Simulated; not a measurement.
## Collinear magnetic orders of Gd2In

Does Gd2In prefer parallel or opposed moments?

Method: PBEsol with U = 6 eV on Gd f; plane-wave spin-polarised DFT, collinear, default PAW files, self-consistent single point.

Most raw output is cut from this account.

In doubt: couplings from runs with rigid moments are approximate, which bears on exchange couplings and what follows from them.

### Step 1. Set-up

Symmetry: P6_3/mmc, No. 194, hexagonal system. Conventional cell: a = 5.413 Å, b = 5.413 Å, c = 6.756 Å, α = 90.00°, β = 90.00°, γ = 120.00°. Nearest to Gd lie 5 In at 3.13 to 3.38 Å and 6 Gd at 3.55 Å. Gd has 8 Gd at 3.38 to 3.55 Å and 6 In at 3.55 Å nearest. Nearest to In lie 11 Gd at 3.13 to 3.55 Å. Farther neighbours are not listed.

Structure file:

```cif
data_structure
_symmetry_space_group_name_H-M 'P6_3/mmc'
_symmetry_Int_Tables_number 194
_cell_length_a 5.4130
_cell_length_b 5.4130
_cell_length_c 6.7560
_cell_angle_alpha 90.000
_cell_angle_beta 90.000
_cell_angle_gamma 120.000
_cell_volume 171.43
loop_
_atom_site_label
_atom_site_type_symbol
_atom_site_symmetry_multiplicity
_atom_site_Wyckoff_symbol
_atom_site_fract_x
_atom_site_fract_y
_atom_site_fract_z
_atom_site_occupancy
Gd1 Gd 2 d 0.33333 0.66667 0.75000 1
Gd2 Gd 2 a 0.00000 0.00000 0.00000 1
In1 In 2 c 0.33333 0.66667 0.25000 1
```

### Step 2. Order 1, typed as ferro ++++

The first start has every moment pointing the same way.

input.yaml reads:

```yaml
crystal:
  lattice:
    - [5.413, 0.0, 0.0]
    - [-2.7065, 4.6877955107, 0.0]
    - [0.0, 0.0, 6.756]
  atoms:
    - { symbol: Gd, position: [0.3333333333, 0.6666666667, 0.75], spin: 7.0 }
    - { symbol: Gd, position: [0.6666666667, 0.3333333333, 0.25], spin: 7.0 }
    - { symbol: Gd, position: [0.0, 0.0, 0.0], spin: 7.0 }
    - { symbol: Gd, position: [0.0, 0.0, 0.5], spin: 7.0 }
    - { symbol: In, position: [0.3333333333, 0.6666666667, 0.25] }
    - { symbol: In, position: [0.6666666667, 0.3333333333, 0.75] }
magnetization:
  spin_polarized: true
kpoints:
  mp_grid: { grid: [8, 8, 6] }
hamiltonian:
  xc: pbesol
  hubbard:
    sites: [{ species: Gd, l: f, u_eff: 6.0 }]
    projectors: ortho-atomic
scf:
  occupations: { method: fermi_dirac, width: 0.05 }
  lower_state_search: "off"
checkpoint:
  write: ground.run
  compress: false
  write_wavefunctions: false
  write_every: 100000
```

Started as:

```bash
$ dft run input.yaml --threads 4 --pin off --max-ram 8192MiB --backend cpu --events-out ev --progress --plain --runs-dir out
```

It took 31 s on 4 threads of Intel Xeon Platinum 8259CL at 2.50GHz (Skylake/Cascade Lake), shared host; peak memory 1.3 GiB; 1.7 min of CPU time.

Site moment by atom:

| atom | site moment (μB) |
| --- | --- |
| Gd1 | 7.25 |
| Gd2 | 7.25 |
| Gd3 | 7.45 |
| Gd4 | 7.45 |
| In5 | -0.04 |
| In6 | -0.04 |

The run ends ferromagnetic, with moments up to 7.45 μB.

### Step 3. Run 2 (antiferro +−+−)

Opposed moments come next; the k mesh has the same density, so that energies compare.

input.yaml, the sections that differ from step 2:

```yaml
crystal:
  lattice:
    - [5.413, 0.0, 0.0]
    - [-2.7065, 4.6877955107, 0.0]
    - [0.0, 0.0, 6.756]
  atoms:
    - { symbol: Gd, position: [0.3333333333, 0.6666666667, 0.75], spin: 7.0 }
    - { symbol: Gd, position: [0.6666666667, 0.3333333333, 0.25], spin: -7.0 }
    - { symbol: Gd, position: [0.0, 0.0, 0.0], spin: 7.0 }
    - { symbol: Gd, position: [0.0, 0.0, 0.5], spin: -7.0 }
    - { symbol: In, position: [0.3333333333, 0.6666666667, 0.25] }
    - { symbol: In, position: [0.6666666667, 0.3333333333, 0.75] }
output:
  write_density: true
  write_potential: true
  elf: true
  volumetric_format: npy
# magnetization, kpoints, hamiltonian, scf, checkpoint: as in step 2
```

The job ended after 68 s (4 threads; peak memory 1.5 GiB).

Site moment by atom:

| atom | site moment (μB) |
| --- | --- |
| Gd1 | 7.19 |
| Gd2 | -7.19 |
| Gd3 | 7.35 |
| Gd4 | -7.35 |
| In5 | 0.00 |
| In6 | 0.00 |

The run ends antiferromagnetic, with moments up to 7.35 μB, 34.6 meV an atom above the first run in free energy.

Spin density in the ac plane at fractional y = 0.333, with atoms of Gd and In within 0.2 Å of it.

Ten even steps from '_' (-12 e/Å³) to '@' (0 e/Å³), each cell a mean:
```
@@@@@@@@@@@@@@@@@@@@@@@@@@@@@@
@@@@@@@@@@@@@@@@@@@@@@@@@@@@@@
@@@@@@@@@@@@@@@@@@@@@@@@@@@@@@
@@@@@@@@@@@@@@@@@@@@@@@@@@@@@@
@@@@@@@@@@@@@@@@@@@@@@@@@@@@@@
@@@@@@@@@@@@@@@@@@@@@@@@@@@@@@
@@@@@@@@@@@@@@@@@@@@@@@@@@@@@@
@@@@@@@@@@@@@@@@@@@@@@@@@@@@@@
@@@@@@@@@@@@@@@@@@@@@@@@@@@@@@
@@@@@@@@@@@@@@@@@@@@@@@@@@@@@@
@@@@@@@@@@@@@@@@@@@@@@@@@@@@@@
@@@@@@@@@@@@@@@@@@%%%%@@@@@@@@
@@@@@@@@@@@@@@@@%%==::**@@@@@@
@@@@@@@@@@@@@@@@%%::__++@@@@@@
@@@@@@@@@@@@@@@@@@##**%%@@@@@@
@@@@@@@@@@@@@@@@@@@@@@@@@@@@@@
@@@@@@@@@@@@@@@@@@@@@@@@@@@@@@
@@@@@@@@@@@@@@@@@@@@@@@@@@@@@@
```
Columns run along a (5.4 Å), rows up along c (6.8 Å). Atoms in or near the plane, at fractional coordinates: Gd at (0.67, 0.25), In at (0.67, 0.75).

Valence density in the ac plane at fractional y = 0.333, with atoms of Gd and In within 0.2 Å of it. It is the smooth field of the valence electrons, not physical close to the nuclei.

Ten steps, logarithmic in the rise over the least value, from '0' (0 e/Å³) to '9' (12 e/Å³), each cell a mean:
```
000000000111000
000000012332100
000000124665310
000000136897421
000000136998521
000000125786410
000000013443210
000000001121100
000000000000000
000000000110000
000000002343100
000000025776410
000000137998520
001000147998620
000000136887520
000000013554200
000000001221000
000000000000000
```
Columns run along a (5.4 Å), rows up along c (6.8 Å). Atoms in or near the plane, at fractional coordinates: Gd at (0.67, 0.25), In at (0.67, 0.75).

ELF in the ac plane at fractional y = 0.333, with atoms of Gd and In within 0.2 Å of it. It is the smooth field of the valence electrons, not physical close to the nuclei.

Ten even steps from '_' (0.00) to '@' (0.81), each cell a mean:
```
::......::--++++++======++++==
--::....::==++==--------==++++
==::::::--==++----::::::--==++
==::::::--++==--::____..----++
==::::::--++==--::______::--++
==::..::--==++--::..__::--==++
--::....::==++==----------++++
::......::--++++==----==++++==
::........--========--========
::::....::----::..........::--
------------::..::++++==....--
++++++++++==..--##@@@@@@++..::
++********==..++@@%%##@@%%--::
++********--::**@@##++@@%%--::
++**++**++--..==@@@@@@@@##::::
==========--....++##%%**--..::
--::::::::--::....::::::....--
::......::--------::::::------
```
Columns run along a (5.4 Å), rows up along c (6.8 Å). Atoms in or near the plane, at fractional coordinates: Gd at (0.67, 0.25), In at (0.67, 0.75).

### Step 4. Run 3 (antiferro ++−−)

A self-consistent run from these starting moments shows which magnetic state they lead to.

input.yaml, the sections that differ from step 3:

```yaml
crystal:
  lattice:
    - [5.413, 0.0, 0.0]
    - [-2.7065, 4.6877955107, 0.0]
    - [0.0, 0.0, 6.756]
  atoms:
    - { symbol: Gd, position: [0.3333333333, 0.6666666667, 0.75], spin: 7.0 }
    - { symbol: Gd, position: [0.6666666667, 0.3333333333, 0.25], spin: 7.0 }
    - { symbol: Gd, position: [0.0, 0.0, 0.0], spin: -7.0 }
    - { symbol: Gd, position: [0.0, 0.0, 0.5], spin: -7.0 }
    - { symbol: In, position: [0.3333333333, 0.6666666667, 0.25] }
    - { symbol: In, position: [0.6666666667, 0.3333333333, 0.75] }
# magnetization, kpoints, hamiltonian, scf, checkpoint: as in step 3
# output: removed
```

The job ended after 38 s (4 threads; peak memory 1.4 GiB; 2.3 min of CPU time).

Site moment by atom:

| atom | site moment (μB) |
| --- | --- |
| Gd1 | 7.06 |
| Gd2 | 7.06 |
| Gd3 | -7.41 |
| Gd4 | -7.41 |
| In5 | 0.01 |
| In6 | 0.01 |

The run ends ferrimagnetic, with moments up to 7.41 μB, 47.1 meV an atom above the first run in free energy.

### Step 5. Start 4: antiferro q=(0,1/2,1/2) +−+−+−+−

Wavevectors q are in fractions of the reciprocal vectors of the first cell as typed.

This order needs a doubled cell of 12 atoms.

input.yaml, the sections that differ from step 4:

```yaml
crystal:
  lattice:
    - [5.413, 0.0, 0.0]
    - [-5.413, 9.3755910214, 0.0]
    - [-2.7065, 4.6877955107, 6.756]
  atoms:
    - { symbol: Gd, position: [0.3333333333, 0.9583333334, 0.75], spin: 7.0 }
    - { symbol: Gd, position: [0.3333333333, 0.4583333333, 0.75], spin: -7.0 }
    - { symbol: Gd, position: [0.6666666667, 0.0416666666, 0.25], spin: 7.0 }
    - { symbol: Gd, position: [0.6666666667, 0.5416666666, 0.25], spin: -7.0 }
    - { symbol: Gd, position: [0.0, 0.0, 0.0], spin: 7.0 }
    - { symbol: Gd, position: [0.0, 0.5, 0.0], spin: -7.0 }
    - { symbol: Gd, position: [0.0, 0.75, 0.5], spin: 7.0 }
    - { symbol: Gd, position: [0.0, 0.25, 0.5], spin: -7.0 }
    - { symbol: In, position: [0.3333333333, 0.2083333333, 0.25] }
    - { symbol: In, position: [0.3333333333, 0.7083333333, 0.25] }
    - { symbol: In, position: [0.6666666667, 0.7916666666, 0.75] }
    - { symbol: In, position: [0.6666666667, 0.2916666666, 0.75] }
kpoints:
  mp_grid: { grid: [10, 5, 10] }
# magnetization, hamiltonian, scf, checkpoint: as in step 4
```

Elapsed: 5 min, on 4 threads; peak memory 7.8 GiB.

The run was cut off at its time limit.

### Step 6. Start 5: antiferro q=(0,1/2,0) +−−++−−+

The density is converged from the given moments; the state reached depends on that start.

This order needs a doubled cell of 12 atoms.

input.yaml, the sections that differ from step 5:

```yaml
crystal:
  lattice:
    - [5.413, 0.0, 0.0]
    - [-5.413, 9.3755910214, 0.0]
    - [0.0, 0.0, 6.756]
  atoms:
    - { symbol: Gd, position: [0.3333333333, 0.3333333334, 0.75], spin: 7.0 }
    - { symbol: Gd, position: [0.3333333333, 0.8333333333, 0.75], spin: -7.0 }
    - { symbol: Gd, position: [0.6666666667, 0.1666666666, 0.25], spin: -7.0 }
    - { symbol: Gd, position: [0.6666666667, 0.6666666666, 0.25], spin: 7.0 }
    - { symbol: Gd, position: [0.0, 0.0, 0.0], spin: 7.0 }
    - { symbol: Gd, position: [0.0, 0.5, 0.0], spin: -7.0 }
    - { symbol: Gd, position: [0.0, 0.0, 0.5], spin: -7.0 }
    - { symbol: Gd, position: [0.0, 0.5, 0.5], spin: 7.0 }
    - { symbol: In, position: [0.3333333333, 0.3333333334, 0.25] }
    - { symbol: In, position: [0.3333333333, 0.8333333333, 0.25] }
    - { symbol: In, position: [0.6666666667, 0.1666666666, 0.75] }
    - { symbol: In, position: [0.6666666667, 0.6666666666, 0.75] }
kpoints:
  mp_grid: { grid: [8, 4, 6] }
# magnetization, hamiltonian, scf, checkpoint: as in step 5
```

Run time: 3 min. Hardware: 4 threads; peak memory 5.9 GiB.

The run ends antiferromagnetic, with moments up to 7.35 μB, 31.4 meV an atom above the first run in free energy.

### Step 7. Run 6 (antiferro q=(0,0,1/2) +−+−+−−+)

The cell is doubled to 12 atoms to hold this order.

This run holds the same structure in another cell (b 10.826 → 5.413 Å, c 6.756 → 13.512 Å).

input.yaml, the sections that differ from step 6:

```yaml
crystal:
  lattice:
    - [5.413, 0.0, 0.0]
    - [-2.7065, 4.6877955107, 0.0]
    - [0.0, 0.0, 13.512]
  atoms:
    - { symbol: Gd, position: [0.3333333333, 0.6666666667, 0.375], spin: 7.0 }
    - { symbol: Gd, position: [0.3333333333, 0.6666666667, 0.875], spin: -7.0 }
    - { symbol: Gd, position: [0.6666666667, 0.3333333333, 0.125], spin: 7.0 }
    - { symbol: Gd, position: [0.6666666667, 0.3333333333, 0.625], spin: -7.0 }
    - { symbol: Gd, position: [0.0, 0.0, 0.0], spin: 7.0 }
    - { symbol: Gd, position: [0.0, 0.0, 0.5], spin: -7.0 }
    - { symbol: Gd, position: [0.0, 0.0, 0.25], spin: -7.0 }
    - { symbol: Gd, position: [0.0, 0.0, 0.75], spin: 7.0 }
    - { symbol: In, position: [0.3333333333, 0.6666666667, 0.125] }
    - { symbol: In, position: [0.3333333333, 0.6666666667, 0.625] }
    - { symbol: In, position: [0.6666666667, 0.3333333333, 0.375] }
    - { symbol: In, position: [0.6666666667, 0.3333333333, 0.875] }
kpoints:
  mp_grid: { grid: [8, 8, 3] }
# magnetization, hamiltonian, scf, checkpoint: as in step 6
```

Elapsed: 57 s, on 4 threads; peak memory 2.8 GiB; 3.7 min of CPU time.

The run ends antiferromagnetic, with moments up to 7.46 μB, 32.5 meV an atom above the first run in free energy.

### Step 8. Energies of the orders

Lowest of the starts tried; no proof of the ground state. Ranking, by row:

| typed order | final state | order kept | energy over the lowest (meV an atom) | energy (meV a magnetic atom) | largest moment (μB) | net moment (μB a cell) | atoms |
| --- | --- | --- | --- | --- | --- | --- | --- |
| ferro ++++ | ferromagnetic | yes | 0 | 0 | 7.449 | 30.53 | 6 |
| antiferro q=(0,1/2,0) +--++--+ | antiferromagnetic | yes | 31.45 | 47.17 | 7.352 | 0 | 12 |
| antiferro q=(0,0,1/2) +-+-+--+ | antiferromagnetic | yes | 32.48 | 48.73 | 7.463 | 0 | 12 |
| antiferro +-+- | antiferromagnetic | yes | 34.6 | 51.9 | 7.346 | 0 | 6 |
| antiferro ++-- | ferrimagnetic | yes | 47.07 | 70.6 | 7.412 | -1.166 | 6 |

### Step 9. Against a Heisenberg model

Couplings from a run on the lowest state (rigid moments), the nearest shells, then any above a tenth of the largest J:

| pair | distance (Å) | mean J (meV) | range within the shell (meV) |
| --- | --- | --- | --- |
| Gd–Gd | 3.38 | 10.5 | 0 |
| Gd–Gd | 3.55 | 7.71 | 0 |
| Gd–Gd | 4.60 | -0.0716 | 0 |
| Gd–Gd | 5.41 | -0.0144 | 0.84 |
| Gd–Gd | 5.95 | -0.110 | 0 |
| Gd–Gd | 6.38 | -0.258 | 0 |
| Gd–Gd | 6.47 | -0.246 | 0 |
| Gd–Gd | 6.76 | -0.955 | 0.35 |

With E = −Σ J e·e over ordered pairs, summed pair by pair out to 9.70 Å, the orders cost (meV a magnetic atom):

| typed order | self-consistent | from the couplings |
| --- | --- | --- |
| ferro ++++ | 0.0 | 0.0 |
| antiferro q=(0,1/2,0) +--++--+ | 47.2 | 63.0 |
| antiferro q=(0,0,1/2) +-+-+--+ | 48.7 | 72.1 |
| antiferro +-+- | 51.9 | 65.9 |
| antiferro ++-- | 70.6 | 90.8 |

### Step 10. What came out

* lowest state found: ferromagnetic (typed ferro ++++)
* largest site moment in that state: 7.45 μB
* net moment a cell in that state: 30.5 μB
* next state: antiferromagnetic, 47.2 meV a magnetic atom higher

**Reading.** Of the runs that finished, the ferromagnetic state from the start «ferro ++++» lies lowest, with moments up to 7.45 μB, 47 meV a magnetic atom below the next, an antiferromagnetic state. The moments on Gd change by no more than 3 % between the orders, so they keep their size. The couplings rank the orders otherwise than the self-consistent runs; why was not tested. Not in the ranking, since the run did not finish: «antiferro q=(0,1/2,1/2) +−+−+−+−».

To bear in mind: Only free energies at a smearing of 0.05 eV are compared; with states at the Fermi level the differences shift at zero width. Only 5 distinct end states were reached, which is no proof of the ground state: further patterns and wavevectors are not in the ranking. The cell is a database entry; whether it is the phase that this substance takes at low temperature was not checked, so the results belong to this structure alone. The program's own search for lower states was off in the run that this rests on. The 4f shell is half filled, so it carries no orbital moment to first order.

[Logs and program files are shortened in this print: banners, set-up blocks, solver, clock and traceback lines can be left out without a mark of their own.]

[Logs are printed without paths, hosts, clocks, repeated set-up lines and the standing remarks that a program may print on its own settings, such as how far it seeks lower states.]

[Hosts, paths, dates, database ids (printed as entryN), source tags and the programs' standing remarks are cut or masked in the printed files.]

[Where a cell is said to come from a database of computed structures, the database is the Materials Project.]
